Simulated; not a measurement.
## V_Ti in TiO2 (I4_1/amd), charge −2

One charge state (−2) of a vacancy in TiO2 (I4_1/amd), run in a cell of 48 host atoms with 1 Ti taken out.

Program: an electronic-structure code. Level of theory: plane-wave PAW DFT, LDA; relaxation and single points of a defect supercell at fixed charge in a uniform background. Results are calculated unless marked as measured.

### Step 1. The starting structure

The cell holds 47 atoms: 15 Ti and 32 O. Its edges and angles: a = 7.478 Å, b = 7.478 Å, c = 9.458 Å, α = 90.0°, β = 90.0°, γ = 90.0°. It derives from TiO2 (space group I4_1/amd). Nearest the centre at fractional (0.750, 0.250, 0.500): O28 at 1.91 Å, O5 at 1.91 Å, O45 at 1.91 Å, O33 at 1.91 Å, O31 at 1.97 Å, O35 at 1.97 Å, Ti27 at 3.01 Å, Ti3 at 3.01 Å. The cell carries charge −2.

As a file:

```xyz
47
Lattice="7.4781 0.0000 0.0000 0.0000 7.4781 0.0000 0.0000 0.0000 9.4576" Properties=species:S:1:pos:R:3 pbc="T T T"
Ti    0.0000    0.0000    0.0000
Ti    1.8695    1.8695    4.7288
Ti    0.0000    1.8695    2.3644
Ti    1.8695    0.0000    7.0932
O     0.0000    1.8695    4.3311
O     1.8695    0.0000    9.0599
O     0.0000    0.0000    1.9667
O     1.8695    1.8695    6.6955
O     0.0000    1.8695    0.3977
O     1.8695    0.0000    5.1265
O     0.0000    0.0000    7.4909
O     1.8695    1.8695    2.7621
Ti    0.0000    3.7390    0.0000
Ti    1.8695    5.6085    4.7288
Ti    0.0000    5.6085    2.3644
Ti    1.8695    3.7390    7.0932
O     0.0000    5.6085    4.3311
O     1.8695    3.7390    9.0599
O     0.0000    3.7390    1.9667
O     1.8695    5.6085    6.6955
O     0.0000    5.6085    0.3977
O     1.8695    3.7390    5.1265
O     0.0000    3.7390    7.4909
O     1.8695    5.6085    2.7621
Ti    3.7390    0.0000    0.0000
Ti    3.7390    1.8695    2.3644
Ti    5.6085    0.0000    7.0932
O     3.7390    1.8695    4.3311
O     5.6085    0.0000    9.0599
O     3.7390    0.0000    1.9667
O     5.6085    1.8695    6.6955
O     3.7390    1.8695    0.3977
O     5.6085    0.0000    5.1265
O     3.7390    0.0000    7.4909
O     5.6085    1.8695    2.7621
Ti    3.7390    3.7390    0.0000
Ti    5.6085    5.6085    4.7288
Ti    3.7390    5.6085    2.3644
Ti    5.6085    3.7390    7.0932
O     3.7390    5.6085    4.3311
O     5.6085    3.7390    9.0599
O     3.7390    3.7390    1.9667
O     5.6085    5.6085    6.6955
O     3.7390    5.6085    0.3977
O     5.6085    3.7390    5.1265
O     3.7390    3.7390    7.4909
O     5.6085    5.6085    2.7621
```

Known beforehand: the electronic dielectric constant, (6.87, 6.87, 6.27), and the static one, (53.34, 53.34, 27.44), computed on the host (DFPT, LDA).

The cell's shortest repeat is 7.5 Å.

### Step 2. Relaxing the atoms, LDA

Random displacements of about 0.05 Å break the site symmetry at the start, so that the relaxation can reach a distorted minimum if there is one. Forces are taken at one point at (¼, ¼, ¼). The cell holds 2 electrons more than the neutral one, with a uniform background that keeps it neutral on the whole.

The input, qm2.relax/input.yaml:

```yaml
crystal:
  lattice:
    - [3.73903267, 0.0, 0.0]
    - [0.0, 3.73903267, 0.0]
    - [0.0, 0.0, 9.45758532]
  atoms:
    - { symbol: Ti, position: [0.0, 0.0, 0.0] }
    - { symbol: Ti, position: [0.5, 0.5, 0.5] }
    - { symbol: Ti, position: [0.0, 0.5, 0.25] }
    - { symbol: Ti, position: [0.5, 0.0, 0.75] }
    - { symbol: O, position: [0.0, 0.5, 0.45794644] }
    - { symbol: O, position: [0.5, 0.0, 0.95794644] }
    - { symbol: O, position: [0.0, 0.0, 0.20794644] }
    - { symbol: O, position: [0.5, 0.5, 0.70794644] }
    - { symbol: O, position: [0.0, 0.5, 0.04205356] }
    - { symbol: O, position: [0.5, 0.0, 0.54205356] }
    - { symbol: O, position: [0.0, 0.0, 0.79205356] }
    - { symbol: O, position: [0.5, 0.5, 0.29205356] }
  supercell: [2, 2, 1]
  defects: [{ vacancy: 25 }]
total_charge: -2
basis:
  ecutwfc: 420
  xc_grid: 2
hamiltonian:
  xc: lda
kpoints:
  mp_grid: { grid: [1, 1, 1], shift: [0.25, 0.25, 0.25] }
scf:
  occupations: { method: fixed }
  max_iter: 100
output:
  forces: true
  charged_corrections:
    epsilon: [6.87, 6.87, 6.27]
    static_epsilon: [53.34, 53.34, 27.44]
relax:
  f_tol: 0.02
  max_steps: 80
  random_displacement: { amplitude: 0.05, seed: 8664 }
checkpoint:
  write: "../qm2.relax.run"
  compress: false
  write_wavefunctions: true
  write_every: 100000
```

On the command line:

```bash
$ dft run input.yaml --threads 4 --pin off --max-ram 6594MiB --backend cpu --events-out ev --progress --plain --runs-dir out
```

Numbers of over 12 decimals in the logs are rounded to 6 here.

Log:

```text
[... repeated set-up lines and file paths are left out, and long positions are rounded to six places ...]
Engine: dft, aarch64-unknown-linux-gnu
Pseudopotentials: kind: paw
Pseudopotential: Ti, paw, valence charge 12, recommended cutoff 420 eV (normal), Ti.paw
Pseudopotential: O, paw, valence charge 6, recommended cutoff 420 eV (normal), O.paw
Functional definition: SPW92
  exchange = slater_x
  correlation = pw_c
Crystal: 47 atoms, lattice volume = 528.882 Å³
Basis set: ecut = 420 eV, 10375 PW (Γ), exchange–correlation on 100×100×128 points (8 copies of the dense FFT grid, shifted against one another)
Bands: 234, of which v1, the nominal top of the filled ones, is band 187 counted from 1 (186 counted from 0)
Symmetry: 1 space group operations
k-points: 1
Non-local potential: Ti, projectors of the file, l = 0: 3, l = 1: 2, l = 2: 3, l = 3: 1
Non-local potential: O, projectors of the file, l = 0: 2, l = 1: 2, l = 2: 1
PAW form: soft (Blöchl's): semilocal exchange-correlation on the pseudo side does not see the compensation charge
PAW frozen core: Ti, regenerated for the run's functional, and the local potential with it (the file was generated under x = pbe(κ = 0.804, μ = 0.219515), c = pbe(β = 0.066725))
PAW frozen core: O, regenerated for the run's functional, and the local potential with it (the file was generated under x = pbe(κ = 0.804, μ = 0.219515), c = pbe(β = 0.066725))
PAW one-centre angular grid: Ti, 590 points (default); XC on 64 Gauss nodes
PAW one-centre angular grid: O, 110 points (default); XC on 64 Gauss nodes
Initial density: superposition of atomic densities (neutral atoms scaled as one to the charged cell's electrons: chi_scale 0, normalization atom), corrected by the library's trained network
Initial wavefunctions: pseudopotential atomic-orbital guess
Functional: x = slater, c = lda
SCF iter   1: F=—  HF=-54561.508365 eV  |F-HF|=—  |Δ(HF+E_count)|=         —  Δρ=2.49e-2  dr2=2.74e0  ethr=1.77e-3  ⟨swp⟩=4.0  Hψ=715  notcnv=0  defer=43
preconditioner: auto → Resta (q_TF=auto, 2.575 Å⁻¹)  ε∞=7.9  [insulator: Δε(μ)=0.128 eV  Ē_g=9.762 eV  n_scr=138 (ndim 8)  ℏωp=25.7 eV  f_vac=0.099  ε∞_Penn≈7.9]
SCF iter   2: F=—  HF=-54560.983359 eV  |F-HF|=—  |Δ(HF+E_count)|=   5.25e-1  Δρ=2.95e-2  dr2=6.15e0  ethr=7.32e-4  ⟨swp⟩=2.0  Hψ=347  notcnv=0  defer=45  recentre
SCF iter   3: F=—  HF=-54561.464515 eV  |F-HF|=—  |Δ(HF+E_count)|=   4.81e-1  Δρ=3.52e-2  dr2=8.22e0  ethr=7.32e-4  ⟨swp⟩=2.0  Hψ=294  notcnv=0  defer=45
SCF iter   4: F=—  HF=-54560.774654 eV  |F-HF|=—  |Δ(HF+E_count)|=   6.90e-1  Δρ=1.65e-2  dr2=1.75e0  ethr=7.32e-4  ⟨swp⟩=2.0  Hψ=258  notcnv=0  defer=45
SCF iter   5: F=—  HF=-54560.664582 eV  |F-HF|=—  |Δ(HF+E_count)|=   1.10e-1  Δρ=8.35e-3  dr2=4.54e-1  ethr=4.67e-4  ⟨swp⟩=2.0  Hψ=199  notcnv=0  defer=43
SCF iter   6: F=—  HF=-54560.644854 eV  |F-HF|=—  |Δ(HF+E_count)|=   1.97e-2  Δρ=6.80e-3  dr2=2.78e-1  ethr=1.21e-4  ⟨swp⟩=2.0  Hψ=238  notcnv=0  defer=45
SCF iter   7: F=—  HF=-54560.632876 eV  |F-HF|=—  |Δ(HF+E_count)|=   1.20e-2  Δρ=4.02e-3  dr2=1.06e-1  ethr=7.43e-5  ⟨swp⟩=2.0  Hψ=203  notcnv=0  defer=45
SCF iter   8: F=—  HF=-54560.629932 eV  |F-HF|=—  |Δ(HF+E_count)|=   2.94e-3  Δρ=4.15e-3  dr2=1.22e-1  ethr=2.83e-5  ⟨swp⟩=2.0  Hψ=200  notcnv=0  defer=45
SCF iter   9: F=—  HF=-54560.629435 eV  |F-HF|=—  |Δ(HF+E_count)|=   4.97e-4  Δρ=4.13e-3  dr2=1.21e-1  ethr=2.83e-5  ⟨swp⟩=1.0  Hψ=191  notcnv=0  defer=45
SCF iter  10: F=—  HF=-54560.627799 eV  |F-HF|=—  |Δ(HF+E_count)|=   1.64e-3  Δρ=4.84e-4  dr2=1.70e-3  ethr=2.83e-5  ⟨swp⟩=1.0  Hψ=191  notcnv=0  defer=43
SCF iter  11: F=—  HF=-54560.626918 eV  |F-HF|=—  |Δ(HF+E_count)|=   8.81e-4  Δρ=1.03e-3  dr2=7.73e-3  ethr=4.55e-7  ⟨swp⟩=2.0  Hψ=245  notcnv=0  defer=44
SCF iter  12: F=—  HF=-54560.626867 eV  |F-HF|=—  |Δ(HF+E_count)|=   5.14e-5  Δρ=4.78e-4  dr2=1.45e-3  ethr=4.55e-7  ⟨swp⟩=2.0  Hψ=203  notcnv=0  defer=44
SCF iter  13: F=—  HF=-54560.626814 eV  |F-HF|=—  |Δ(HF+E_count)|=   5.23e-5  Δρ=1.45e-4  dr2=1.43e-4  ethr=3.88e-7  ⟨swp⟩=2.0  Hψ=194  notcnv=0  defer=44
SCF iter  14: F=—  HF=-54560.626817 eV  |F-HF|=—  |Δ(HF+E_count)|=   2.26e-6  Δρ=6.76e-5  dr2=3.18e-5  ethr=3.84e-8  ⟨swp⟩=1.0  Hψ=191  notcnv=0  defer=44
SCF iter  15: F=-54560.626814 eV  HF=-54560.626818 eV  |F-HF|=4.31e-6  |Δ(HF+E_count)|=   1.84e-6  Δρ=3.89e-5  dr2=7.89e-6  ethr=2.67e-9  ⟨swp⟩=3.0  Hψ=692  notcnv=0
SCF 1 converged in 15 iterations: F = -54560.626814 eV  dr2 = 7.89e-6
  greatest PAW one-centre occupation: 0.999 electrons in one spin orbital (limit 2), on the Ti atom at site 24 (counted from 0), in its partial waves of l = 0
relax step   1: F+E_penalty+E_count = -54560.62681413 eV  Δ(F+E_penalty+E_count) = +0.000e0 eV  max|allowed force component| = 3.639e0 eV/Å  Δτ_max = 0.0000 Å  (15 SCF iters, dr2 threshold 1.00e-5 eV, accepted)
[... the SCF cycles and remarks between the steps are left out from here to the last step ...]
relax step   2: F+E_penalty+E_count = -54562.22464508 eV  Δ(F+E_penalty+E_count) = -1.598e0 eV  max|allowed force component| = 2.194e0 eV/Å  Δτ_max = 0.0993 Å  (12 SCF iters, dr2 threshold 1.00e-4 eV, accepted)
relax step   3: F+E_penalty+E_count = -54563.12886479 eV  Δ(F+E_penalty+E_count) = -9.042e-1 eV  max|allowed force component| = 9.278e-1 eV/Å  Δτ_max = 0.2000 Å  (12 SCF iters, dr2 threshold 1.00e-4 eV, accepted)
relax step   4: F+E_penalty+E_count = -54563.33964719 eV  Δ(F+E_penalty+E_count) = -2.108e-1 eV  max|allowed force component| = 4.602e-1 eV/Å  Δτ_max = 0.2000 Å  (12 SCF iters, dr2 threshold 1.00e-4 eV, accepted)
relax step   5: F+E_penalty+E_count = -54563.38548114 eV  Δ(F+E_penalty+E_count) = -4.583e-2 eV  max|allowed force component| = 3.343e-1 eV/Å  Δτ_max = 0.0460 Å  (13 SCF iters, dr2 threshold 3.79e-5 eV, accepted)
relax step   6: F+E_penalty+E_count = -54563.40837610 eV  Δ(F+E_penalty+E_count) = -2.289e-2 eV  max|allowed force component| = 2.606e-1 eV/Å  Δτ_max = 0.0461 Å  (10 SCF iters, dr2 threshold 2.75e-5 eV, accepted)
relax step   7: F+E_penalty+E_count = -54563.36332380 eV  Δ(F+E_penalty+E_count) = +4.505e-2 eV  max|allowed force component| = 2.503e-1 eV/Å  Δτ_max = 0.1328 Å  (9 SCF iters, dr2 threshold 3.58e-5 eV, rejected (line search))
relax step   8: F+E_penalty+E_count = -54563.40875459 eV  Δ(F+E_penalty+E_count) = -3.785e-4 eV  max|allowed force component| = 2.668e-1 eV/Å  Δτ_max = 0.0447 Å  (14 SCF iters, accepted)
relax step   9: F+E_penalty+E_count = -54563.41625807 eV  Δ(F+E_penalty+E_count) = -7.503e-3 eV  max|allowed force component| = 9.262e-2 eV/Å  Δτ_max = 0.0338 Å  (9 SCF iters, dr2 threshold 4.33e-5 eV, accepted)
relax step  10: F+E_penalty+E_count = -54563.36866371 eV  Δ(F+E_penalty+E_count) = +4.759e-2 eV  max|allowed force component| = 4.325e-1 eV/Å  Δτ_max = 0.1390 Å  (13 SCF iters, dr2 threshold 1.03e-6 eV, rejected (line search))
relax step  11: F+E_penalty+E_count = -54563.41782938 eV  Δ(F+E_penalty+E_count) = -1.571e-3 eV  max|allowed force component| = 2.395e-2 eV/Å  Δτ_max = 0.0253 Å  (17 SCF iters, accepted)
SCF iter   1: F=—  HF=-54563.418908 eV  |F-HF|=—  |Δ(HF+E_count)|=         —  Δρ=3.14e-4  dr2=5.42e-4  ethr=1.62e-6  ⟨swp⟩=4.0  Hψ=432  notcnv=0  defer=45
SCF iter   2: F=—  HF=-54563.418980 eV  |F-HF|=—  |Δ(HF+E_count)|=   7.19e-5  Δρ=6.43e-4  dr2=2.97e-3  ethr=1.45e-7  ⟨swp⟩=2.0  Hψ=342  notcnv=0  defer=43
SCF iter   3: F=—  HF=-54563.418887 eV  |F-HF|=—  |Δ(HF+E_count)|=   9.35e-5  Δρ=3.09e-4  dr2=6.86e-4  ethr=1.45e-7  ⟨swp⟩=2.0  Hψ=284  notcnv=0  defer=43
SCF iter   4: F=—  HF=-54563.418877 eV  |F-HF|=—  |Δ(HF+E_count)|=   9.23e-6  Δρ=2.10e-4  dr2=3.02e-4  ethr=1.45e-7  ⟨swp⟩=1.0  Hψ=191  notcnv=0  defer=43
SCF iter   5: F=—  HF=-54563.418852 eV  |F-HF|=—  |Δ(HF+E_count)|=   2.56e-5  Δρ=8.31e-5  dr2=4.07e-5  ethr=8.08e-8  ⟨swp⟩=1.0  Hψ=191  notcnv=0  defer=43
SCF iter   6: F=—  HF=-54563.417977 eV  |F-HF|=—  |Δ(HF+E_count)|=   8.75e-4  Δρ=2.47e-5  dr2=3.06e-6  ethr=1.09e-8  ⟨swp⟩=1.0  Hψ=191  notcnv=0  defer=43
SCF iter   7: F=—  HF=-54563.417977 eV  |F-HF|=—  |Δ(HF+E_count)|=   3.55e-7  Δρ=1.11e-5  dr2=6.27e-7  ethr=8.19e-10  ⟨swp⟩=2.0  Hψ=284  notcnv=0  defer=43
SCF iter   8: F=—  HF=-54563.417977 eV  |F-HF|=—  |Δ(HF+E_count)|=   4.82e-8  Δρ=6.03e-6  dr2=1.81e-7  ethr=1.68e-10  ⟨swp⟩=3.0  Hψ=294  notcnv=0  defer=43
SCF iter   9: F=—  HF=-54563.417977 eV  |F-HF|=—  |Δ(HF+E_count)|=   5.42e-9  Δρ=6.35e-6  dr2=2.92e-7  ethr=2.67e-11  ⟨swp⟩=4.0  Hψ=648  notcnv=0
SCF iter  10: F=-54563.417977 eV  HF=-54563.417977 eV  |F-HF|=9.08e-9  |Δ(HF+E_count)|=   1.43e-8  Δρ=1.96e-6  dr2=1.91e-8  ethr=2.67e-11  ⟨swp⟩=3.0  Hψ=603  notcnv=0
SCF 12 converged in 10 iterations: F = -54563.417977 eV  dr2 = 1.91e-8
relax step  12: F+E_penalty+E_count = -54563.41797663 eV  Δ(F+E_penalty+E_count) = -1.472e-4 eV  max|allowed force component| = 1.649e-2 eV/Å  Δτ_max = 0.0048 Å  (10 SCF iters, accepted)
NSCF: frozen V_eff on 1 k-points
the band table was solved once a step of the walk had ended and its energy, with any forces and stress, was formed, with the checks that follow a solve (1002 applications of the Hamiltonian). They found nothing against the state; [...]
SCF converged after 10 iterations
Free energy (F): -54563.417977 eV
Harris-Foulkes:  -54563.417977 eV  (|F-HF|=9.08e-9)
Internal energy: -54563.417977 eV  (E = F + TS)
E sigma→0 (E₀):  -54563.417977 eV
Fermi energy:    6.718822 eV
--- Per-component energies (eV) ---
  E_band       = -3527.100833
  E_kinetic    = 9718.406745
  E_local      = -28338.452485  (includes V_loc(G=0)·N_el)
  E_nonlocal   = 1703.892570
  E_hartree    = 10971.308128
  E_xc         = -3802.653312
  E_vxc        = -4850.788623  (∫ρ·V_xc dr)
  E_paw        = -19663.281152  (= ΣΔE_a)
  E_vpaw       = -3702.858986  (= ΣTr[D̂ρ^β])
  E_aug_tail   = 0.081635  (compensation charges beyond the density's cutoff)
  E_ewald      = -25160.710847
  E_core_change = 7.990742  (= ΣΔE_core)
  E_smearing   = -0.000000  (= −TS)
  E_closure    = -0.000000  (closes the sum)
  E_deformation_potential = -34.197782  (in the stress; not in F)
  Σ components = -54563.417977   (vs F -54563.417977, Δ=0.00e0)
--- Forces (eV/Å), atoms counted from 1 ---
  atom   1  Ti     0.00154472    -0.00070780     0.00641076
  atom   2  Ti     0.01460202    -0.00055395     0.00530061
  atom   3  Ti     0.00144895    -0.00489527    -0.00380982
  [... 1 atom left out ...]
  atom   5  O      0.00088010     0.00101199    -0.00162881
  [... 20 atoms left out ...]
  atom  26  Ti     0.00060954    -0.00563145     0.01021318
  atom  27  Ti    -0.00585659    -0.00381397    -0.00105224
  atom  28  O     -0.00224030     0.00062528    -0.01027630
  [... 2 atoms left out ...]
  atom  31  O      0.00112460     0.00314218     0.00055926
  [... 1 atom left out ...]
  atom  33  O     -0.00008559    -0.00327272     0.00204305
  [... 1 atom left out ...]
  atom  35  O      0.00232688    -0.00090150    -0.00110356
  [... 3 atoms left out ...]
  atom  39  Ti    -0.00908756     0.00228383    -0.01398562
  [... 5 atoms left out ...]
  atom  45  O      0.00054424     0.00400262     0.01270760
  [... 2 atoms left out ...]
  max |Σ_I F_I| component: 4.64e-5 eV/Å
--- Charged-cell corrections in eV (Makov–Payne, q = -2.000 e, ε = [53.340, 53.340, 27.440]) ---
  F (periodic)     = -54563.417977  (uncorrected; the corrections below are reported, never added to it)
  E_corr1          = +0.206726  (monopole, q²α_M/2ε̄L, of the cell on which ε is isotropic)
  F Makov-Payne    = -54563.211251  (F + E_corr1; no measured alignment; for a localised charge, not one spread in a band: unchecked)
  no potential alignment in this run, which stands beside a crystal: run the host's input off dft write-host-input, and read the two finished runs by dft place-levels (neither reads a slab, a wire or a sheet, whose cell leaves a vacuum)
--- Band table (eV) ---
  k-point 0: bands = ["-48.9599", "-48.9103", "-48.9081", "-48.9069", [... 226 left out ...] "11.7410", "11.8084", "11.8417", "12.3764"]
--- Relaxed structure (12 steps of the walk, 10 accepted, 0 SCFs on fresh bases) ---
  F+E_penalty+E_count = -54563.41797663 eV   max|allowed force component| = 1.649e-2 eV/Å
  atoms:
    - { symbol: Ti, position: [-0.004183, 0.004601, 0.000555] }
    - { symbol: Ti, position: [0.250844, 0.250564, 0.491589] }
    - { symbol: Ti, position: [-0.004534, 0.251037, 0.264889] }
    [... 1 atom left out ...]
    - { symbol: O, position: [0.006541, 0.246920, 0.452607] }
    [... 20 atoms left out ...]
    - { symbol: Ti, position: [0.512578, 0.250779, 0.264606] }
    - { symbol: Ti, position: [0.749441, 0.004928, 0.736260] }
    - { symbol: O, position: [0.496245, 0.245373, 0.452847] }
    [... 2 atoms left out ...]
    - { symbol: O, position: [0.741930, 0.247585, 0.755653] }
    [... 1 atom left out ...]
    - { symbol: O, position: [0.753551, -0.006184, 0.548576] }
    [... 1 atom left out ...]
    - { symbol: O, position: [0.752794, 0.258523, 0.245630] }
    [... 3 atoms left out ...]
    - { symbol: Ti, position: [0.749738, 0.487786, 0.736705] }
    [... 5 atoms left out ...]
    - { symbol: O, position: [0.755078, 0.504059, 0.548417] }
    [... 2 atoms left out ...]
```

The job ended after 72 s (4 threads of Arm Neoverse V2, shared host; peak memory 0.96 GiB; 4.5 min of CPU time).

The steps of the relaxation:

```
step  energy less that of the first step (eV)  largest force component (eV/Å)
   1                                   0.0000                          3.6386
   2                                  -1.5978                          2.1938
   3                                  -2.5021                          0.9278
   4                                  -2.7128                          0.4602
   5                                  -2.7587                          0.3343
   6                                  -2.7816                          0.2606
   7                                  -2.7365                          0.2503
   8                                  -2.7819                          0.2668
   9                                  -2.7894                          0.0926
  10                                  -2.7418                          0.4325
  11                                  -2.7910                          0.0240
  12                                  -2.7912                          0.0165
```

Relaxation steps 7, 10 were tried and not accepted.

The atoms that moved most (Å, from the sites as typed, ahead of the random displacement, the mean shift of all atoms taken out):

```
atom      dx      dy      dz  length
 O31  -0.060  -0.021   0.445   0.450
 O35   0.021   0.060  -0.445   0.449
Ti26   0.095   0.002   0.132   0.163
Ti39  -0.001  -0.095  -0.132   0.162
Ti27  -0.004   0.033  -0.136   0.140
 Ti3  -0.033   0.004   0.135   0.139
 O12   0.024   0.036  -0.087   0.098
 O43  -0.037  -0.024   0.087   0.098
```

The largest force component ends at 0.0165 eV/Å, within the tolerance of 0.02 eV/Å. The energy fell by 2.79 eV, counted from the randomly displaced start.

The atoms nearest to the centre after the run:

```
atom  distance (Å)
 O28         1.950
 O45         1.955
  O5         1.970
 O33         1.970
 O35         2.407
 O31         2.419
Ti26         2.848
Ti39         2.859
 Ti3         2.883
Ti27         2.890
```

(Part 1 of 2 ends here.)

[Logs are printed without paths, hosts, clocks, repeated set-up lines and the standing remarks that a program may print on its own settings, such as how far it seeks lower states.]

[Hosts, paths, dates, database ids (printed as entryN), source tags and the programs' standing remarks are cut or masked in the printed files.]

[A defect's name tells the site on which it was built; relaxed atoms can leave that site.]

[For some hosts the program warned that the k-mesh of the response run may be too coarse for force constants and the static dielectric constant; such warnings are not shown here.]
